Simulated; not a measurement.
# Collinear magnetic orders of EuFe2As2

Aim: find out whether EuFe2As2 carries moments, and which collinear order costs least.

Method: PBEsol with U = 6 eV on Eu f; plane-wave spin-polarised DFT, collinear, default PAW files, self-consistent single point.

This is a report of a sequence of runs, with most program output left out.

In doubt: couplings from runs with rigid moments are approximate, which bears on exchange couplings and what follows from them.

**1. The structure**

Symmetry: Fmmm, No. 69, orthorhombic system. The conventional cell has a = 5.498 Å, b = 5.555 Å, c = 12.059 Å, α = 90.00°, β = 90.00°, γ = 90.00°. Nearest to Eu lie 8 As at 3.21 to 3.23 Å. Fe has 4 As at 2.38 Å nearest. Nearest to As lie 4 Fe at 2.38 Å and 4 Eu at 3.21 to 3.23 Å. Farther neighbours are not listed.

Structure file:

```cif
data_structure
_symmetry_space_group_name_H-M 'Fmmm'
_symmetry_Int_Tables_number 69
_cell_length_a 5.4983
_cell_length_b 5.5546
_cell_length_c 12.0590
_cell_angle_alpha 90.000
_cell_angle_beta 90.000
_cell_angle_gamma 90.000
_cell_volume 368.29
loop_
_atom_site_label
_atom_site_type_symbol
_atom_site_symmetry_multiplicity
_atom_site_Wyckoff_symbol
_atom_site_fract_x
_atom_site_fract_y
_atom_site_fract_z
_atom_site_occupancy
Eu1 Eu 4 a 0.00000 0.00000 0.00000 1
Fe1 Fe 8 f 0.75000 0.25000 0.25000 1
As1 As 8 i 0.00000 0.00000 0.36320 1
```

**2. Order 1, typed as ferro +++**

A self-consistent run from these starting moments shows which magnetic state they lead to.

All moments start parallel, the simplest order.

input.yaml reads:

```yaml
crystal:
  lattice:
    - [0.0, 2.7773, 6.0295]
    - [2.74915, 0.0, 6.0295]
    - [2.74915, 2.7773, 0.0]
  atoms:
    - { symbol: Eu, position: [0.0, 0.0, 0.0], spin: 7.0 }
    - { symbol: Fe, position: [0.75, 0.75, 0.75], spin: 2.8 }
    - { symbol: Fe, position: [0.25, 0.25, 0.25], spin: 2.8 }
    - { symbol: As, position: [0.3632, 0.3632, 0.6368] }
    - { symbol: As, position: [0.6368, 0.6368, 0.3632] }
magnetization:
  spin_polarized: true
kpoints:
  mp_grid: { grid: [10, 10, 10] }
hamiltonian:
  xc: pbesol
  hubbard:
    sites: [{ species: Eu, l: f, u_eff: 6.0 }]
    projectors: ortho-atomic
scf:
  occupations: { method: fermi_dirac, width: 0.1 }
  lower_state_search: "off"
checkpoint:
  write: ground.run
  compress: false
  write_wavefunctions: false
  write_every: 100000
output:
  write_density: true
  write_potential: true
  elf: true
  volumetric_format: npy
```

Command:

```sh
> dft run input.yaml --threads 4 --pin off --max-ram 8192MiB --backend cpu --events-out ev --progress --plain --runs-dir out
```

Elapsed: 95 s, on 4 threads of Arm Neoverse V2, shared host; peak memory 1.6 GiB; 6 min of CPU time.

Site moment by atom:

```tsv
atom	site moment (μB)
Eu1	6.93
Fe2	0.69
Fe3	0.69
As4	-0.05
As5	-0.05
```

The run ends ferromagnetic, with moments up to 6.93 μB.

Spin density in the ac plane of the conventional cell at fractional y = 0.000, with atoms of Eu and As within 0.2 Å of it.

Values in e/Å³, 24 rows by 15 columns, each cell a mean:
```
 8  3  0  0  0  0  0  0  0  0  0  0  0  1  6
 0  0  0  0  0  0  0  0  0  0  0  0  0  0  0
 0  0  0  0  0  0  0  0  0  0  0  0  0  0  0
 0  0  0  0  0  0  0  0  0  0  0  0  0  0  0
 0  0  0  0  0  0  0  0  0  0  0  0  0  0  0
 0  0  0  0  0  0  0  0  0  0  0  0  0  0  0
 0  0  0  0  0  0  0  0  0  0  0  0  0  0  0
 0  0  0  0  0  0  0  0  0  0  0  0  0  0  0
 0  0  0  0  0  0  0  0  0  0  0  0  0  0  0
 0  0  0  0  0  0  0  0  0  0  0  0  0  0  0
 0  0  0  0  0  0  1  2  1  0  0  0  0  0  0
 0  0  0  0  0  0  4 12  8  1  0  0  0  0  0
 0  0  0  0  0  0  3  8  5  1  0  0  0  0  0
 0  0  0  0  0  0  0  0  0  0  0  0  0  0  0
 0  0  0  0  0  0  0  0  0  0  0  0  0  0  0
 0  0  0  0  0  0  0  0  0  0  0  0  0  0  0
 0  0  0  0  0  0  0  0  0  0  0  0  0  0  0
 0  0  0  0  0  0  0  0  0  0  0  0  0  0  0
 0  0  0  0  0  0  0  0  0  0  0  0  0  0  0
 0  0  0  0  0  0  0  0  0  0  0  0  0  0  0
 0  0  0  0  0  0  0  0  0  0  0  0  0  0  0
 0  0  0  0  0  0  0  0  0  0  0  0  0  0  0
 2  1  0  0  0  0  0  0  0  0  0  0  0  0  1
12  4  0  0  0  0  0  0  0  0  0  0  0  2  9
```
Columns run along a (5.5 Å), rows up along c (12.1 Å), edges of the conventional cell, whose origin can differ from the input's. Atoms in or near the plane, at fractional coordinates: Eu at (0.00, 0.00), Eu at (0.50, 0.50), As at (0.00, 0.36), As at (0.50, 0.86), As at (0.50, 0.14), As at (0.00, 0.64).

Valence density in the ac plane of the conventional cell at fractional y = 0.000, with atoms of Eu and As within 0.2 Å of it. It is the smooth field of the valence electrons, not physical close to the nuclei.

Ten steps, logarithmic in the rise over the least value, from '_' (0 e/Å³) to '@' (26 e/Å³), each cell a mean:
```
##**--..______..________::++##
==--..____..::----....__..::==
________..::**%%##==..________
________..--##@@%%==::..______
________..::--====::....______
______....................____
..........____________........
**==::..______________....--**
@@##--..______________..::++@@
##++::..____......______..--**
::....____::==++++--..____..::
________..==**%%##++::________
..______..--**####++::______..
--::..____..--====::..__..::--
%%**::..________________..==%%
@@##--..______________..::++%%
==--::..______________....::==
..........__________..........
______........::........______
________..::==****--....______
________..--##@@@@++::________
....____..::++##**--..______..
++==::____....::::..____..--++
%%**==..________________::++##
```
Columns run along a (5.5 Å), rows up along c (12.1 Å), edges of the conventional cell, whose origin can differ from the input's. Atoms in or near the plane, at fractional coordinates: Eu at (0.00, 0.00), Eu at (0.50, 0.50), As at (0.00, 0.36), As at (0.50, 0.86), As at (0.50, 0.14), As at (0.00, 0.64).

ELF in the ac plane of the conventional cell at fractional y = 0.000, with atoms of Eu and As within 0.2 Å of it. It is the smooth field of the valence electrons, not physical close to the nuclei.

Values, 24 rows by 15 columns, each cell a mean:
```
0.46 0.73 0.64 0.22 0.12 0.33 0.47 0.51 0.50 0.41 0.21 0.12 0.47 0.74 0.57
0.68 0.58 0.30 0.12 0.37 0.64 0.68 0.64 0.66 0.67 0.52 0.19 0.19 0.47 0.65
0.18 0.12 0.10 0.27 0.58 0.64 0.47 0.29 0.36 0.59 0.63 0.41 0.15 0.11 0.16
0.09 0.12 0.21 0.40 0.59 0.60 0.37 0.21 0.26 0.53 0.62 0.50 0.28 0.15 0.10
0.18 0.21 0.27 0.36 0.49 0.57 0.54 0.45 0.50 0.57 0.54 0.41 0.30 0.23 0.19
0.31 0.31 0.32 0.34 0.37 0.41 0.45 0.45 0.45 0.43 0.39 0.35 0.33 0.31 0.31
0.50 0.51 0.47 0.40 0.34 0.29 0.26 0.25 0.26 0.28 0.31 0.37 0.44 0.50 0.50
0.36 0.50 0.59 0.53 0.37 0.26 0.19 0.15 0.17 0.22 0.31 0.46 0.58 0.57 0.42
0.20 0.37 0.61 0.59 0.37 0.16 0.09 0.07 0.08 0.12 0.26 0.51 0.62 0.51 0.23
0.42 0.57 0.66 0.52 0.19 0.12 0.24 0.34 0.30 0.17 0.12 0.37 0.63 0.63 0.47
0.66 0.66 0.56 0.24 0.14 0.46 0.70 0.72 0.72 0.60 0.26 0.15 0.43 0.63 0.66
0.39 0.35 0.22 0.09 0.29 0.70 0.66 0.24 0.44 0.75 0.50 0.11 0.15 0.31 0.38
0.51 0.47 0.32 0.12 0.25 0.65 0.70 0.45 0.60 0.74 0.44 0.11 0.22 0.42 0.50
0.64 0.67 0.63 0.35 0.13 0.33 0.58 0.68 0.65 0.46 0.17 0.20 0.53 0.67 0.66
0.29 0.47 0.64 0.56 0.25 0.10 0.13 0.18 0.15 0.10 0.15 0.44 0.64 0.58 0.34
0.22 0.39 0.60 0.58 0.38 0.21 0.12 0.09 0.10 0.16 0.29 0.51 0.62 0.51 0.25
0.46 0.54 0.57 0.48 0.35 0.26 0.21 0.18 0.19 0.24 0.31 0.42 0.55 0.57 0.49
0.45 0.45 0.41 0.37 0.34 0.32 0.31 0.31 0.31 0.31 0.33 0.36 0.39 0.44 0.45
0.25 0.26 0.29 0.34 0.40 0.48 0.51 0.50 0.50 0.50 0.44 0.36 0.31 0.28 0.26
0.16 0.19 0.26 0.38 0.54 0.59 0.50 0.36 0.42 0.57 0.58 0.45 0.31 0.22 0.17
0.07 0.09 0.17 0.38 0.60 0.60 0.35 0.20 0.24 0.52 0.62 0.50 0.25 0.11 0.07
0.34 0.24 0.12 0.21 0.53 0.65 0.55 0.41 0.48 0.64 0.63 0.34 0.11 0.17 0.31
0.72 0.69 0.44 0.15 0.27 0.56 0.65 0.66 0.66 0.63 0.42 0.13 0.27 0.62 0.73
0.25 0.66 0.69 0.27 0.10 0.24 0.35 0.39 0.38 0.30 0.14 0.13 0.53 0.75 0.42
```
Columns run along a (5.5 Å), rows up along c (12.1 Å), edges of the conventional cell, whose origin can differ from the input's. Atoms in or near the plane, at fractional coordinates: Eu at (0.00, 0.00), Eu at (0.50, 0.50), As at (0.00, 0.36), As at (0.50, 0.86), As at (0.50, 0.14), As at (0.00, 0.64).

**3. Start 2: ferri ++−**

Opposed moments come next; the k mesh has the same density, so that energies compare.

input.yaml, the sections that differ from step 2:

```yaml
crystal:
  lattice:
    - [0.0, 2.7773, 6.0295]
    - [2.74915, 0.0, 6.0295]
    - [2.74915, 2.7773, 0.0]
  atoms:
    - { symbol: Eu, position: [0.0, 0.0, 0.0], spin: 7.0 }
    - { symbol: Fe, position: [0.75, 0.75, 0.75], spin: 2.8 }
    - { symbol: Fe, position: [0.25, 0.25, 0.25], spin: -2.8 }
    - { symbol: As, position: [0.3632, 0.3632, 0.6368] }
    - { symbol: As, position: [0.6368, 0.6368, 0.3632] }
# magnetization, kpoints, hamiltonian, scf, checkpoint: as in step 2
# output: removed
```

Elapsed: 93 s, on 4 threads; peak memory 1.6 GiB; 5.9 min of CPU time.

Site moment by atom:

```tsv
atom	site moment (μB)
Eu1	6.93
Fe2	1.59
Fe3	-1.56
As4	-0.02
As5	-0.02
```

The run ends ferrimagnetic, with moments up to 6.93 μB, 11.4 meV an atom below the first run in free energy.

**4. Start 3: antiferro q=(0,1/2,1/2) +−+−−+**

Wavevectors q are in fractions of the reciprocal vectors of the first cell as typed.

This order needs a doubled cell of 10 atoms.

input.yaml, the sections that differ from step 3:

```yaml
crystal:
  lattice:
    - [0.0, 2.7773, 6.0295]
    - [5.4983, 0.0, 12.059]
    - [5.4983, 2.7773, 6.0295]
  atoms:
    - { symbol: Eu, position: [0.0, 0.0, 0.0], spin: 7.0 }
    - { symbol: Eu, position: [0.0, 0.5, 0.0], spin: -7.0 }
    - { symbol: Fe, position: [0.75, 0.0, 0.75], spin: 2.8 }
    - { symbol: Fe, position: [0.75, 0.5, 0.75], spin: -2.8 }
    - { symbol: Fe, position: [0.25, 0.0, 0.25], spin: -2.8 }
    - { symbol: Fe, position: [0.25, 0.5, 0.25], spin: 2.8 }
    - { symbol: As, position: [0.3632, 0.8632, 0.6368] }
    - { symbol: As, position: [0.3632, 0.3632, 0.6368] }
    - { symbol: As, position: [0.6368, 0.1368, 0.3632] }
    - { symbol: As, position: [0.6368, 0.6368, 0.3632] }
kpoints:
  mp_grid: { grid: [10, 5, 10] }
# magnetization, hamiltonian, scf, checkpoint: as in step 3
```

Wall time 78 s (4 threads); peak memory 2.8 GiB; 5.2 min of CPU time.

Site moment by atom:

```tsv
atom	site moment (μB)
Eu1	6.91
Eu2	-6.91
Fe3	1.80
Fe4	-1.80
Fe5	-1.80
Fe6	1.80
As7	0.00
As8	0.00
As9	0.00
As10	0.00
```

The run ends antiferromagnetic, with moments up to 6.91 μB, 28.6 meV an atom below the first run in free energy.

**5. Run 4 (antiferro q=(1/2,1/2,0) +−+−+−)**

The density is converged from the given moments; the state reached depends on that start.

This order needs a doubled cell of 10 atoms.

This run holds the same structure in another cell (a 6.638 → 13.277 Å, b 13.253 → 12.676 Å, c 8.620 → 3.908 Å, α 25.7 → 72.0°, β 39.6 → 72.7°, γ 34.3 → 17.1°).

input.yaml, the sections that differ from step 4:

```yaml
crystal:
  lattice:
    - [0.0, 5.5546, 12.059]
    - [2.74915, 2.7773, 12.059]
    - [2.74915, 2.7773, 0.0]
  atoms:
    - { symbol: Eu, position: [0.0, 0.0, 0.0], spin: 7.0 }
    - { symbol: Eu, position: [0.5, 0.0, 0.0], spin: -7.0 }
    - { symbol: Fe, position: [0.0, 0.75, 0.75], spin: 2.8 }
    - { symbol: Fe, position: [0.5, 0.75, 0.75], spin: -2.8 }
    - { symbol: Fe, position: [0.0, 0.25, 0.25], spin: 2.8 }
    - { symbol: Fe, position: [0.5, 0.25, 0.25], spin: -2.8 }
    - { symbol: As, position: [0.0, 0.3632, 0.6368] }
    - { symbol: As, position: [0.5, 0.3632, 0.6368] }
    - { symbol: As, position: [0.0, 0.6368, 0.3632] }
    - { symbol: As, position: [0.5, 0.6368, 0.3632] }
kpoints:
  mp_grid: { grid: [5, 10, 10] }
# magnetization, hamiltonian, scf, checkpoint: as in step 4
```

Elapsed: 99 s, on 4 threads; peak memory 4.4 GiB; 6.6 min of CPU time.

The run ends antiferromagnetic, with moments up to 6.93 μB, 7.80 meV an atom below the first run in free energy.

**6. Start 5: antiferro q=(1/2,1/2,0) +−+−−+**

The cell is doubled to 10 atoms to hold this order.

input.yaml: that of step 5 with these lines changed.

```diff
@@ -10,4 +10,4 @@
     - { symbol: Fe, position: [0.5, 0.75, 0.75], spin: -2.8 }
-    - { symbol: Fe, position: [0.0, 0.25, 0.25], spin: 2.8 }
-    - { symbol: Fe, position: [0.5, 0.25, 0.25], spin: -2.8 }
+    - { symbol: Fe, position: [0.0, 0.25, 0.25], spin: -2.8 }
+    - { symbol: Fe, position: [0.5, 0.25, 0.25], spin: 2.8 }
     - { symbol: As, position: [0.0, 0.3632, 0.6368] }
```

Wall time 3.6 min (4 threads); peak memory 2.9 GiB.

The run ends antiferromagnetic, with moments up to 6.92 μB, 1.43 meV an atom above the first run in free energy.

**7. The states side by side**

Lowest of the starts tried; no proof of the ground state. Ranking, by row:

```tsv
typed order	final state	order kept	energy over the lowest (meV an atom)	energy (meV a magnetic atom)	largest moment (μB)	net moment (μB a cell)	atoms
antiferro q=(0,1/2,1/2) +-+--+	antiferromagnetic	yes	0	0	6.907	0	10
ferri ++-	ferrimagnetic	yes	17.21	28.68	6.929	7.123	5
antiferro q=(1/2,1/2,0) +-+-+-	antiferromagnetic	yes	20.78	34.63	6.929	0	10
ferro +++	ferromagnetic	yes	28.58	47.63	6.93	8.443	5
antiferro q=(1/2,1/2,0) +-+--+	antiferromagnetic	yes	30.01	50.01	6.923	0	10
```

**8. Check by the couplings**

Couplings from a run on the lowest state (rigid moments), the nearest shells, then any above a tenth of the largest J:

```tsv
pair	distance (Å)	mean J (meV)	range within the shell (meV)
Fe–Fe	2.75	-15.8	0
Fe–Fe	2.78	0.0296	0
Eu–Fe	3.59	-1.10	0.37
Eu–Eu	3.91	0.606	0
Fe–Fe	3.91	-10.1	0
Eu–Fe	5.29	0.313	0.13
Eu–Fe	5.32	0.578	0.065
Eu–Eu	5.50	0.152	0
Fe–Fe	5.50	-2.55	0
Fe–Fe	6.03	-2.24	0
```

With E = −Σ J e·e over ordered pairs, summed pair by pair out to 7.69 Å, the orders cost (meV a magnetic atom):

```tsv
typed order	self-consistent	from the couplings
antiferro q=(0,1/2,1/2) +-+--+	0.0	0.0
ferri ++-	28.7	52.1
antiferro q=(1/2,1/2,0) +-+-+-	34.6	60.3
ferro +++	47.6	91.9
antiferro q=(1/2,1/2,0) +-+--+	50.0	88.0
```

**9. Summary of results**

| Quantity | Value |
| --- | --- |
| lowest state found | antiferromagnetic (typed antiferro q=(0,1/2,1/2) +−+−−+) |
| largest site moment in that state | 6.91 μB |
| net moment a cell in that state | 0 μB |
| next state | ferrimagnetic, 28.7 meV a magnetic atom higher |

**Reading.** Of the runs that finished, the antiferromagnetic state from the start «antiferro q=(0,1/2,1/2) +−+−−+» lies lowest, with moments up to 6.91 μB, 29 meV a magnetic atom below the next, a ferrimagnetic state. A coupling run on the lowest state with moments reads a negative rotation (-64 meV a cell at q = (-0.50, 0.00, -0.50) of its cell, a point of a coarse mesh), so another order, collinear or not, may lie lower; for orders in the ranking the self-consistent energies outweigh this reading. The couplings rank the orders otherwise than the self-consistent runs; why was not tested. These are free energies at a smearing of 0.1 eV; extrapolated to zero width the step to the next state is 39.6 meV a magnetic atom.

To bear in mind: Only free energies at a smearing of 0.1 eV are compared; with states at the Fermi level the differences shift at zero width. Only 5 distinct collinear end states were compared; further patterns, canted and longer-period orders are not in the ranking. The cell is a database entry; whether it is the phase that this substance takes at low temperature was not checked, so the results belong to this structure alone. The program's own search for lower states was off in the run that this rests on. The 4f shell is half filled, so it carries no orbital moment to first order.

[Logs and program files are shortened in this print: banners, set-up blocks, solver, clock and traceback lines can be left out without a mark of their own.]

[Logs are printed without paths, hosts, clocks, repeated set-up lines and the standing remarks that a program may print on its own settings, such as how far it seeks lower states.]

[Hosts, paths, dates, database ids (printed as entryN), source tags and the programs' standing remarks are cut or masked in the printed files.]

[Where a cell is said to come from a database of computed structures, the database is the Materials Project.]
